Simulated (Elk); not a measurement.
**TlBr: convergence and level of theory in optics**

Aim: to see which settings the spectrum of TlBr depends on, and what each costs.

Method: DFT, LDA, all-electron APW+lo, Dirac cores, scalar-relativistic bands, independent-particle optical response without local fields, in Elk 11.2.3 (patched build).

Most raw output is cut from this account.

**1. The structure**

Symmetry: Pm-3m, No. 221, cubic system. Conventional cell: a = 3.980 Å, b = 3.980 Å, c = 3.980 Å, α = 90.00°, β = 90.00°, γ = 90.00°. Nearest to Tl lie 8 Br at 3.45 Å. Nearest to Br lie 8 Tl at 3.45 Å. Farther neighbours and most contacts between anions are not listed.

As a file:

```cif
data_structure
_symmetry_space_group_name_H-M 'Pm-3m'
_symmetry_Int_Tables_number 221
_cell_length_a 3.9800
_cell_length_b 3.9800
_cell_length_c 3.9800
_cell_angle_alpha 90.000
_cell_angle_beta 90.000
_cell_angle_gamma 90.000
_cell_volume 63.04
loop_
_atom_site_label
_atom_site_type_symbol
_atom_site_symmetry_multiplicity
_atom_site_Wyckoff_symbol
_atom_site_fract_x
_atom_site_fract_y
_atom_site_fract_z
_atom_site_occupancy
Tl1 Tl 1 a 0.00000 0.00000 0.00000 1
Br1 Br 1 b 0.50000 0.50000 0.50000 1
```

**2. Ground state**

First the ground state: is it a metal or has it a gap?

This step: DFT, LDA, all-electron APW+lo, Dirac cores, scalar-relativistic bands, ground state (Elk 11.2.3 (patched build)).

Contents of elk.in:

```
tasks
  0
  120

xctype
  3

nempty
  12

lorbcnd
  .true.

rgkmax
  7.0

swidth
  0.0018375

maxscl
  100

epsengy
  1e-05

sppath
  './'

avec
  7.521109976011 0.000000000000 0.000000000000
  0.000000000000 7.521109976011 0.000000000000
  0.000000000000 0.000000000000 7.521109976011

atoms
  2
  'Tl.in'
  1
  0.000000000000 0.000000000000 0.000000000000   0.000 0.000 0.000
  'Br.in'
  1
  0.500000000000 0.500000000000 0.500000000000   0.000 0.000 0.000

ngridk
  8 8 8
```

Started as:

```
$ OMP_NUM_THREADS=4 elk
```

The job ended after 60 s (4 threads of Intel Xeon at 2.50GHz (Skylake/Cascade Lake), shared host; peak memory 0.1 GiB; 55 s of CPU time).

This step gave:

```
total energy           : -22881 Ha
Fermi energy           : 2.676 eV
DOS at the Fermi level : 2.73e-8 states/eV/cell
gap on the k-mesh      : 1.671 eV
direct gap on the mesh : 1.671 eV
```

There is a gap, 1.67 eV on this mesh (points off the mesh can give less), so no carriers' term is needed.

**3. Independent particles**

The spectrum is a sum over vertical transitions between filled and empty bands at the fixed density, so many empty bands are needed.

This step: DFT, LDA, all-electron APW+lo, Dirac cores, scalar-relativistic bands, independent-particle optical response without local fields (Elk 11.2.3 (patched build)).

Edit elk.in of step 2 so:

```diff
@@ -1,4 +1,6 @@
 tasks
-  0
-  120
+  121
+
+optcomp
+  1 1
 
@@ -17,9 +19,7 @@
 swidth
-  0.0018375
+  0.0055124
 
-maxscl
-  100
-
-epsengy
-  1e-05
+wplot
+  400 100 0
+  0.0 0.58799
```

Started as:

```
$ OMP_NUM_THREADS=4 elk
```

It took 4.2 s on 4 threads; peak memory 0.04 GiB; 7.7 s of CPU time.

Read-outs, printed or worked out from the files:

| Property | Result |
| --- | --- |
| electronic dielectric constant ε∞, mean over x, y and z (by symmetry where fewer were run) | 6.953 |
| main peak of Im epsilon, first axis | 4.699 eV |

Values under the direct gap are tails of Lorentzian lines. Table of Im ε, E ∥ x by photon energy; read off at these points:

```csv
photon energy (eV),"Im ε, E ∥ x"
0.00,0
0.50,0.0538
1.00,0.137
1.50,0.542
2.00,0.593
2.50,2.39
3.00,5.07
3.50,4.89
4.00,9.32
4.50,11.3
4.68,12.8
5.00,8.94
5.50,7.44
6.00,4.91
6.50,4.19
7.00,3.78
7.50,2.72
8.00,1.93
8.32,3.43
8.50,3.00
9.00,3.01
9.50,2.89
10.00,2.22
10.50,1.31
11.00,1.47
11.50,1.43
12.00,1.49
12.50,1.40
13.00,1.60
13.50,1.71
14.00,1.15
14.50,1.34
15.00,1.08
15.50,1.19
```

The most distinct maxima of the Im ε, E ∥ x lie at 4.68 and 8.32 eV, the highest at 4.68 eV. 

**4. RPA with local fields**

Local fields let the induced charge screen the field inside the cell, which as a rule lowers ε, most along directions where the density is uneven.

This step: DFT, LDA, all-electron APW+lo, Dirac cores, scalar-relativistic bands, RPA, optical limit (Elk 11.2.3 (patched build)).

Edit elk.in of step 3 so:

```diff
@@ -1,3 +1,9 @@
 tasks
-  121
+  320
+
+fxctype
+  1
+
+gmaxrf
+  2.0
```

Started as:

```
$ OMP_NUM_THREADS=4 elk
```

It took 21 min on 4 threads; peak memory 0.12 GiB; 34 min of CPU time.

Numbers from this step:

* electronic dielectric constant ε∞, mean over x, y and z (by symmetry where fewer were run): 6.045
* main peak of Im epsilon, first axis: 4.724 eV

The runs together. Table of Im ε by photon energy; read off at these points:

```
photon energy (eV)  base run  RPA with local fields
              0.00         0                      -
              0.50    0.0538                 0.0469
              1.00     0.137                  0.120
              1.50     0.542                  0.495
              2.00     0.593                  0.531
              2.50      2.39                   2.14
              3.00      5.07                   4.55
              3.50      4.89                   4.35
              4.00      9.32                   7.48
              4.50      11.3                   9.17
              4.68      12.8                   10.4
              4.72      12.8                   10.6
              5.00      8.94                   7.55
              5.50      7.44                   6.57
              6.00      4.91                   4.10
              6.50      4.19                   3.53
              7.00      3.78                   3.33
              7.50      2.72                   2.31
              8.00      1.93                   1.18
              8.32      3.43                   1.90
              8.50      3.00                   2.01
              9.00      3.01                   2.18
              9.50      2.89                   2.31
             10.00      2.22                   1.73
             10.50      1.31                   1.25
             11.00      1.47                   1.15
             11.50      1.43                   1.14
             12.00      1.49                   1.09
             12.50      1.40                   1.01
             13.00      1.60                   1.04
             13.50      1.71                   1.32
             14.00      1.15                   1.11
             14.50      1.34                   1.07
             15.00      1.08                  0.891
             15.50      1.19                   1.06
```

ε∞ goes from 6.95 to 6.04 and the main peak goes from 4.70 to 4.72 eV, at 21 times the base run's time with the bands' step included (this step alone took 21 min, against 4.2 s).

**5. Bootstrap kernel**

The bootstrap kernel takes its long-range strength from the dielectric function itself, with no typed parameter.

This step: DFT, LDA, all-electron APW+lo, Dirac cores, scalar-relativistic bands, linear-response TDDFT with the bootstrap kernel, optical limit (Elk 11.2.3 (patched build)).

Edit elk.in of step 4 so:

```diff
@@ -4,3 +4,3 @@
 fxctype
-  1
+  210
```

Started as:

```
$ OMP_NUM_THREADS=4 elk
```

Wall time 24 min (4 threads); peak memory 0.13 GiB; 34 min of CPU time.

This step gave:

* electronic dielectric constant ε∞, mean over x, y and z (by symmetry where fewer were run): 6.663
* main peak of Im epsilon, first axis: 4.179 eV

The runs together. Im ε against photon energy; read off at these points:

| photon energy (eV) | RPA with local fields | bootstrap kernel |
| --- | --- | --- |
| 0.50 | 0.0469 | 0.0596 |
| 1.00 | 0.120 | 0.155 |
| 1.50 | 0.495 | 0.659 |
| 2.00 | 0.531 | 0.714 |
| 2.50 | 2.14 | 3.01 |
| 3.00 | 4.55 | 6.20 |
| 3.50 | 4.35 | 5.70 |
| 4.00 | 7.48 | 10.8 |
| 4.16 | 9.36 | 12.0 |
| 4.50 | 9.17 | 10.1 |
| 4.72 | 10.6 | 10.5 |
| 5.00 | 7.55 | 7.11 |
| 5.50 | 6.57 | 5.75 |
| 6.00 | 4.10 | 3.75 |
| 6.50 | 3.53 | 3.27 |
| 7.00 | 3.33 | 3.04 |
| 7.50 | 2.31 | 2.12 |
| 8.00 | 1.18 | 1.16 |
| 8.50 | 2.01 | 2.02 |
| 9.00 | 2.18 | 2.16 |
| 9.50 | 2.31 | 2.26 |
| 10.00 | 1.73 | 1.68 |
| 10.50 | 1.25 | 1.19 |
| 11.00 | 1.15 | 1.14 |
| 11.50 | 1.14 | 1.14 |
| 12.00 | 1.09 | 1.07 |
| 12.50 | 1.01 | 1.01 |
| 13.00 | 1.04 | 1.05 |
| 13.50 | 1.32 | 1.32 |
| 14.00 | 1.11 | 1.09 |
| 14.50 | 1.07 | 1.07 |
| 15.00 | 0.891 | 0.884 |
| 15.50 | 1.06 | 1.05 |

Against “RPA with local fields”: ε∞ goes from 6.04 to 6.66 and the main peak goes from 4.72 to 4.18 eV, at about the same cost with the bands' step included (this step alone took 24 min, against 21 min).

The Im ε (RPA with local fields) has its highest peak at 4.72 eV. 

**6. Ground state with PBE**

The potential changes, so the ground state is converged anew from the last density.

This step: DFT, PBE, all-electron APW+lo, Dirac cores, scalar-relativistic bands, ground state (Elk 11.2.3 (patched build)).

Edit elk.in of step 5 so:

```diff
@@ -1,15 +1,7 @@
 tasks
-  320
-
-fxctype
-  210
-
-gmaxrf
-  2.0
-
-optcomp
-  1 1
+  1
+  120
 
 xctype
-  3
+  20
 
@@ -25,7 +17,9 @@
 swidth
-  0.0055124
+  0.0018375
 
-wplot
-  400 100 0
-  0.0 0.58799
+maxscl
+  100
+
+epsengy
+  1e-05
```

Started as:

```
$ OMP_NUM_THREADS=4 elk
```

The job ended after 32 s (4 threads; peak memory 0.12 GiB).

Read-outs, printed or worked out from the files:

- total energy: -22895 Ha
- Fermi energy: 3.096 eV
- DOS at the Fermi level: 4.54e-9 states/eV/cell
- gap on the k-mesh: 1.860 eV
- direct gap on the mesh: 1.860 eV

With PBE the gap on the mesh is 1.86 eV, against 1.67 eV in the first ground state.

**7. Functional PBE**

The cell stays as it is, so only the potential changes with the functional.

This step: DFT, PBE, all-electron APW+lo, Dirac cores, scalar-relativistic bands, independent-particle optical response without local fields (Elk 11.2.3 (patched build)).

Edit elk.in of step 6 so:

```diff
@@ -1,4 +1,6 @@
 tasks
-  1
-  120
+  121
+
+optcomp
+  1 1
 
@@ -17,9 +19,7 @@
 swidth
-  0.0018375
+  0.0055124
 
-maxscl
-  100
-
-epsengy
-  1e-05
+wplot
+  400 100 0
+  0.0 0.58799
```

Started as:

```
$ OMP_NUM_THREADS=4 elk
```

Elapsed: 2.7 s, on 4 threads; peak memory 0.04 GiB; 8.6 s of CPU time.

This step gave:

| Quantity | Value |
| --- | --- |
| electronic dielectric constant ε∞, mean over x, y and z (by symmetry where fewer were run) | 6.494 |
| main peak of Im epsilon, first axis | 4.834 eV |

The runs together. Table of Im ε by photon energy; read off at these points:

| photon energy (eV) | base run | functional PBE |
| --- | --- | --- |
| 0.00 | 0 | 0 |
| 0.50 | 0.0538 | 0.0418 |
| 1.00 | 0.137 | 0.0988 |
| 1.50 | 0.542 | 0.245 |
| 2.00 | 0.593 | 0.642 |
| 2.50 | 2.39 | 1.16 |
| 3.00 | 5.07 | 2.94 |
| 3.50 | 4.89 | 4.65 |
| 4.00 | 9.32 | 5.67 |
| 4.50 | 11.3 | 11.3 |
| 4.68 | 12.8 | 11.2 |
| 4.84 | 10.8 | 12.7 |
| 5.00 | 8.94 | 10.0 |
| 5.50 | 7.44 | 9.39 |
| 6.00 | 4.91 | 5.11 |
| 6.50 | 4.19 | 4.41 |
| 7.00 | 3.78 | 4.24 |
| 7.50 | 2.72 | 3.04 |
| 8.00 | 1.93 | 1.71 |
| 8.32 | 3.43 | 2.84 |
| 8.50 | 3.00 | 3.18 |
| 9.00 | 3.01 | 3.04 |
| 9.50 | 2.89 | 3.02 |
| 10.00 | 2.22 | 2.16 |
| 10.50 | 1.31 | 1.60 |
| 11.00 | 1.47 | 1.21 |
| 11.50 | 1.43 | 1.40 |
| 12.00 | 1.49 | 1.52 |
| 12.50 | 1.40 | 1.29 |
| 13.00 | 1.60 | 1.38 |
| 13.50 | 1.71 | 1.95 |
| 14.00 | 1.15 | 1.42 |
| 14.50 | 1.34 | 1.30 |
| 15.00 | 1.08 | 1.14 |
| 15.50 | 1.19 | 1.27 |

ε∞ goes from 6.95 to 6.49 and the main peak goes from 4.70 to 4.83 eV, in 54 % of the base run's time with the bands' step included (this step alone took 2.7 s, against 4.2 s). Some of the saving comes from restarting its ground state from the converged density.

**8. Ground state with TB-mBJ**

This step: DFT, mBJ, all-electron APW+lo, Dirac cores, scalar-relativistic bands, ground state (Elk 11.2.3 (patched build)).

Edit elk.in of step 7 so:

```diff
@@ -1,9 +1,10 @@
 tasks
-  121
-
-optcomp
-  1 1
+  1
+  120
 
 xctype
-  20
+  100 208 12
+
+metagga
+  .true.
 
@@ -19,7 +20,9 @@
 swidth
-  0.0055124
+  0.0018375
 
-wplot
-  400 100 0
-  0.0 0.58799
+maxscl
+  100
+
+epsengy
+  1e-05
```

Started as:

```
$ OMP_NUM_THREADS=4 elk
```

The job ended after 4.1 min (4 threads; peak memory 0.28 GiB; 11 min of CPU time).

This step gave:

```
Fermi energy           : 3.762 eV
DOS at the Fermi level : 2.00e-9 states/eV/cell
gap on the k-mesh      : 2.789 eV
direct gap on the mesh : 2.789 eV
```

With TB-mBJ the gap on the mesh is 2.79 eV, against 1.67 eV in the first ground state.

**9. Functional TB-mBJ**

TB-mBJ opens gaps towards measured values at semilocal cost, and tends to narrow the bands.

This step: DFT, mBJ, all-electron APW+lo, Dirac cores, scalar-relativistic bands, independent-particle optical response without local fields (Elk 11.2.3 (patched build)).

Edit elk.in of step 8 so:

```diff
@@ -1,4 +1,6 @@
 tasks
-  1
-  120
+  121
+
+optcomp
+  1 1
 
@@ -20,9 +22,7 @@
 swidth
-  0.0018375
+  0.0055124
 
-maxscl
-  100
-
-epsengy
-  1e-05
+wplot
+  400 100 0
+  0.0 0.58799
```

Started as:

```
$ OMP_NUM_THREADS=4 elk
```

Wall time 3.2 s (4 threads); peak memory 0.06 GiB; 10 s of CPU time.

Read-outs, printed or worked out from the files:

```
electronic dielectric constant ε∞, mean over x, y and z (by symmetry where fewer were run) : 4.936
main peak of Im epsilon, first axis                                                        : 5.289 eV
```

TB-mBJ gaps from this build of Elk lie 0.1 to 0.25 eV off published all-electron values in test cases.

The runs together. Im ε against photon energy; read off at these points:

```csv
photon energy (eV),base run,functional TB-mBJ
0.00,0,0
0.50,0.0538,0.0166
1.00,0.137,0.0355
1.50,0.542,0.0600
2.00,0.593,0.0988
2.50,2.39,0.211
3.00,5.07,0.380
3.50,4.89,1.18
4.00,9.32,2.94
4.50,11.3,2.44
4.68,12.8,3.18
5.00,8.94,6.08
5.28,9.70,10.7
5.50,7.44,9.39
6.00,4.91,8.56
6.50,4.19,5.58
7.00,3.78,4.94
7.50,2.72,3.50
8.00,1.93,3.47
8.32,3.43,3.01
8.50,3.00,2.75
9.00,3.01,2.37
9.50,2.89,2.06
10.00,2.22,2.30
10.50,1.31,2.14
11.00,1.47,1.91
11.50,1.43,1.02
12.00,1.49,1.30
12.50,1.40,1.70
13.00,1.60,1.17
13.50,1.71,1.35
14.00,1.15,1.68
14.50,1.34,1.57
15.00,1.08,1.54
15.50,1.19,1.22
```

ε∞ goes from 6.95 to 4.94 and the main peak goes from 4.70 to 5.29 eV, at 3.8 times the base run's time with the bands' step included (this step alone took 3.2 s, against 4.2 s).

**10. RPA with local fields, TB-mBJ**

This step: DFT, mBJ, all-electron APW+lo, Dirac cores, scalar-relativistic bands, RPA, optical limit (Elk 11.2.3 (patched build)).

Edit elk.in of step 9 so:

```diff
@@ -1,3 +1,9 @@
 tasks
-  121
+  320
+
+fxctype
+  1
+
+gmaxrf
+  2.0
```

Started as:

```
$ OMP_NUM_THREADS=4 elk
```

It took 25 min on 4 threads; peak memory 0.18 GiB; 61 min of CPU time.

This step gave:

```
electronic dielectric constant ε∞, mean over x, y and z (by symmetry where fewer were run) : 4.173
main peak of Im epsilon, first axis                                                        : 5.310 eV
```

TB-mBJ gaps from this build of Elk lie 0.1 to 0.25 eV off published all-electron values in test cases.

The runs together. The Im ε by photon energy; read off at these points:

```
photon energy (eV)  functional TB-mBJ  RPA with local fields, TB-mBJ
              0.00                  0                              -
              0.50             0.0166                         0.0132
              1.00             0.0355                         0.0282
              1.50             0.0600                         0.0478
              2.00             0.0988                         0.0793
              2.50              0.211                          0.175
              3.00              0.380                          0.316
              3.50               1.18                          0.963
              4.00               2.94                           2.45
              4.50               2.44                           2.01
              5.00               6.08                           4.38
              5.28               10.7                           8.03
              5.32               10.6                           8.13
              5.50               9.39                           6.91
              5.60               10.1                           7.55
              6.00               8.56                           6.66
              6.50               5.58                           4.77
              7.00               4.94                           4.04
              7.50               3.50                           2.72
              8.00               3.47                           2.89
              8.50               2.75                           2.08
              9.00               2.37                           1.86
              9.50               2.06                           1.56
             10.00               2.30                           1.49
             10.24               3.27                           2.03
             10.50               2.14                           1.66
             11.00               1.91                           2.09
             11.50               1.02                          0.886
             12.00               1.30                           1.42
             12.50               1.70                          0.944
             13.00               1.17                          0.697
             13.50               1.35                          0.666
             13.80               1.92                          0.924
             14.00               1.68                           1.12
             14.50               1.57                           1.17
             15.00               1.54                           1.37
             15.50               1.22                           1.16
```

Against “functional TB-mBJ”: ε∞ goes from 4.94 to 4.17 and the main peak goes from 5.29 to 5.31 eV, at 7.0 times that run's time with the bands' step included (this step alone took 25 min, against 3.2 s).

**11. Bootstrap kernel, TB-mBJ**

A long-range kernel whose strength is iterated with ε.

This step: DFT, mBJ, all-electron APW+lo, Dirac cores, scalar-relativistic bands, linear-response TDDFT with the bootstrap kernel, optical limit (Elk 11.2.3 (patched build)).

Edit elk.in of step 10 so:

```diff
@@ -4,3 +4,3 @@
 fxctype
-  1
+  210
```

Started as:

```
$ OMP_NUM_THREADS=4 elk
```

Run time: 20 min. Hardware: 4 threads; peak memory 0.19 GiB.

Read-outs, printed or worked out from the files:

| Item | Value |
| --- | --- |
| electronic dielectric constant ε∞, mean over x, y and z (by symmetry where fewer were run) | 4.693 |
| main peak of Im epsilon, first axis | 5.206 eV |

TB-mBJ gaps from this build of Elk lie 0.1 to 0.25 eV off published all-electron values in test cases.

(Part 1 of 2 ends here.)

[Machine, clock and banner lines and Python warnings are left out of the logs.]

[Logs are printed without paths, hosts, clocks, repeated set-up lines and the standing remarks that a program may print on its own settings, such as how far it seeks lower states.]

[Hosts, paths, dates, database ids (printed as entryN), source tags and the programs' standing remarks are cut or masked in the printed files.]
